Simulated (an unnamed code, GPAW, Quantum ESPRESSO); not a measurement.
# Angle-resolved view of monolayer ZrBr, part 3 of 7

Aim: the bands that angle-resolved photoemission would see on monolayer ZrBr, and the vacuum level.

unnamed code, Quantum ESPRESSO 7.5 and GPAW 26.7.0; DFT, LDA, plane-wave PAW, default files, scalar-relativistic (the session's first sound run).

So far. Step 2 (The crystal that the slab is cut from): At the Fermi level the DOS is 1.13 states/eV a cell, and on the broadened curves Zr 4d holds 91 % of the total there.

## (4) Bands by layer (continued)

From the Fermi level. The planar mean, electrostatic potential by z:

z (Å), planar mean, electrostatic potential (eV) and a bar from the least value:
```
      0.0        3.7 ##############################
      0.5        3.7 ##############################
      1.0        3.7 ##############################
      1.5        3.7 ##############################
      2.0        3.7 ##############################
      2.5        3.7 ##############################
      3.0        3.7 ##############################
      3.5        3.7 ##############################
      4.0        3.7 ##############################
      4.5        3.7 ##############################
      5.0        3.7 ##############################
      5.5        3.6 ##############################
      6.0        3.3 #############################
      6.5        2.0 ###########################
      7.0       -5.0 ################
      7.5      -12.8 ###
      8.0       -9.8 ########
      8.5       -4.7 ################
      9.0      -11.9 #####
      9.5      -14.7 
     10.0       -6.8 #############
     10.5       -1.2 ######################
     11.0       -5.3 ###############
     11.5      -14.0 #
     12.0      -13.2 ###
     12.5       -5.4 ###############
     13.0       -8.5 ##########
     13.5      -13.1 ###
     14.0       -6.8 #############
     14.5        1.6 ###########################
     15.0        3.2 #############################
     15.5        3.6 ##############################
     16.0        3.7 ##############################
     16.5        3.7 ##############################
     17.0        3.7 ##############################
     17.5        3.7 ##############################
     18.0        3.7 ##############################
     18.5        3.7 ##############################
     19.0        3.7 ##############################
     19.5        3.7 ##############################
     20.0        3.7 ##############################
     20.5        3.7 ##############################
```

Shapes are the site's partial DOS without matrix elements, which overweights lines from ligand s bands. Table of intensity by emission energy less the core level's binding energy, zero at the Fermi level; read off at these points; values in % of the unpolarised maximum:

```
emission energy less the core level's binding energy (eV)  Br K-beta valence  Br K-beta valence, E along x  Br K-beta valence, E along y  Br K-beta valence, E along z  Br L3-N1  Zr L-beta2
                                                    -29.0              0.761                         0.712                         0.712                         0.859     0.369       0.633
                                                    -28.0               1.14                          1.05                          1.05                          1.33     0.830        1.57
                                                    -27.0               1.17                          1.10                          1.10                          1.33     0.793        1.61
                                                    -26.0              0.880                         0.844                         0.844                         0.952     0.543       0.702
                                                    -25.0              0.756                         0.738                         0.738                         0.791     0.601       0.463
                                                    -24.0              0.746                         0.737                         0.737                         0.765     0.755       0.417
                                                    -23.0              0.789                         0.784                         0.784                         0.798      1.01       0.434
                                                    -22.0              0.863                         0.862                         0.862                         0.866      1.45       0.493
                                                    -21.0              0.966                         0.969                         0.969                         0.961      2.26       0.606
                                                    -20.0               1.10                          1.11                          1.11                          1.09      4.02       0.826
                                                    -19.0               1.30                          1.32                          1.32                          1.25      9.07        1.36
                                                    -18.0               1.58                          1.63                          1.63                          1.48      33.4        3.18
                                                    -17.0               1.90                          1.97                          1.97                          1.76      99.6        6.81
                                                    -16.0               2.14                          2.18                          2.18                          2.06      30.7        3.57
                                                    -15.0               2.49                          2.51                          2.51                          2.45      8.63        1.74
                                                    -14.0               3.06                          3.07                          3.07                          3.03      3.90        1.35
                                                    -13.0               3.90                          3.92                          3.92                          3.86      2.22        1.35
                                                    -12.0               5.17                          5.21                          5.21                          5.10      1.45        1.54
                                                    -11.0               7.22                          7.29                          7.29                          7.06      1.03        1.91
                                                    -10.0               10.8                          11.0                          11.0                          10.4     0.798        2.57
                                                     -9.0               17.8                          18.3                          18.3                          16.7     0.682        3.85
                                                     -8.0               33.3                          34.8                          34.8                          30.2     0.709        7.01
                                                     -7.0               64.2                          65.3                          65.3                          62.1      1.25        16.0
                                                     -6.0               94.6                          85.5                          85.5                           113      2.85        27.1
                                                     -5.6               99.7                          88.9                          88.9                           121      3.34        30.4
                                                     -5.5               99.9                          89.5                          89.5                           121      3.34        30.9
                                                     -5.0               95.4                          91.0                          91.0                           104      2.43        31.1
                                                     -4.0               67.1                          73.4                          73.4                          54.4     0.866        28.4
                                                     -3.0               38.1                          41.4                          41.4                          31.5     0.595        38.6
                                                     -2.0               24.7                          24.8                          24.8                          24.5     0.909        87.2
                                                     -1.0               16.9                          16.6                          16.6                          17.5     0.838        88.8
                                                      0.0               10.5                          10.4                          10.4                          10.6     0.372        38.2
                                                      1.0               6.75                          6.75                          6.75                          6.74     0.205        14.9
```

Shapes are the site's partial DOS without matrix elements, which overweights lines from ligand s bands. Emission peaks, by row:

```
                        line  energy (eV)  height (%)
           Br K-beta valence         -5.5         100
Br K-beta valence, E along x        -5.05       91.04
Br K-beta valence, E along y        -5.05       91.04
Br K-beta valence, E along z         -5.6       121.4
                    Br L3-N1          -17         100
                  Zr L-beta2       -16.95       6.838
                  Zr L-beta2        -5.25        31.4
                  Zr L-beta2        -1.45         100
```

The spectra weight each projected shell by its atomic cross section (Dirac–Hartree–Slater) and angular factor, for linear light with the analyser at 54.7° from the polarisation. Broadening, on top of any smearing of the DOS itself: a Gaussian of 0.2 eV and a Lorentzian of 0.05 eV plus 0 times the binding energy (full widths), Fermi edge at 20 K. Each atom is damped by exp[−depth/(λ cos θ)], θ = 75° from the normal, λ from the universal curve. Curves are cut 10 eV under the photon energy, above any shell that the free atom's threshold puts out of reach, or at the lower edge of the window: 11.2 eV at 21.2 eV, 29.7 eV at 150 eV, 29.7 eV at 1486.7 eV and 29.7 eV at 8047.8 eV. A star in tables and legends marks shells that hold the states left over by the projection (0.8 % of the filled ones), a stand-in for orbitals that the files don't project on. Dipole terms alone, which is rough above 3 keV; no background, satellites or final-state effects.

Share of each shell in the spectrum's area (%), by photon energy:

```
shell  21.2 eV  150 eV  1486.7 eV  8047.8 eV
Br 4s      0.0    20.1       11.0       21.7
Br 4p     60.9    32.1       21.8       15.6
Zr 5s      0.0     0.7        0.7        1.7
Zr 4p      0.0    32.6       59.0       59.6
Zr 4d     39.0    14.5        7.4        1.4
```

Regions along c: top from 12.0 to 17.5 Å, middle from 9.1 to 12.0 Å.

States with weight above 0.08 nearest the zero at K of the zone, within the window kept, -7.1 to 3.0 eV (levels that the program groups as degenerate share a row):

```
E (eV)  weight, total  weight, top  weight, middle
 -6.37           2.00         0.95            0.10
 -6.09           2.00         0.96            0.08
 -5.32           1.00         0.44            0.12
 -5.25           1.00         0.45            0.10
 -1.88           1.00         0.09            0.82
 -1.11           2.00         0.22            1.57
  1.15           2.00         0.50            1.00
  2.03           1.00         0.15            0.70
  2.36           1.00         0.17            0.66
  2.65           2.00         0.38            1.25
```

States with weight above 0.08 nearest the zero at Γ of the zone, within the window kept, -7.1 to 3.0 eV (levels that the program groups as degenerate share a row):

```
E (eV)  weight, total  weight, top  weight, middle
 -6.20           1.00         0.42            0.15
 -3.87           2.00         0.90            0.20
 -3.74           2.00         0.93            0.14
 -2.28           1.00         0.18            0.65
 -1.77           1.00         0.19            0.62
  0.07           2.00         0.28            1.44
  0.68           1.00         0.24            0.52
  0.77           2.00         0.37            1.26
  1.60           2.00         0.43            1.15
  2.69           1.00         0.44            0.07
```

States with weight above 0.08 nearest the zero at M of the zone, within the window kept, -7.1 to 3.0 eV (levels that the program groups as degenerate share a row):

```
E (eV)  weight, total  weight, top  weight, middle
 -7.05           1.00         0.47            0.05
 -5.45           1.00         0.43            0.13
 -5.42           1.00         0.43            0.14
 -4.58           1.00         0.47            0.06
 -4.47           1.00         0.48            0.04
 -2.27           1.00         0.17            0.67
 -1.20           1.00         0.11            0.78
 -1.13           1.00         0.15            0.70
  0.02           1.00         0.23            0.53
  0.82           1.00         0.19            0.63
```

The largest force component on a free atom is 0.114 eV/Å. The relaxation held a dispersion term that this run leaves out, so the two needn't agree; the term doesn't enter the levels. At the Fermi level the DOS is 1.10 states/eV a cell, and on the broadened curves Zr 4d holds 93 % of the total there.

Run time: 5.1 s on 4 threads of Arm Neoverse V2, shared host (unnamed code, SCF, states at listed k-points, fields at the nuclei and DOS, LDA, ZrBr, 4 atoms, k-mesh 12×12×1, cutoff 420 eV).

[end of part 3 of 7]

[Logs are printed without paths, hosts, clocks, repeated set-up lines and the standing remarks that a program may print on its own settings, such as how far it seeks lower states.]

[Hosts, paths, dates, database ids (printed as entryN), source tags and the programs' standing remarks are cut or masked in the printed files.]

[Maps of the electrostatic potential energy from the unnamed code leave out the sawtooth potential of an applied field or a dipole correction, so their vacuum need not be flat; work functions include it.]
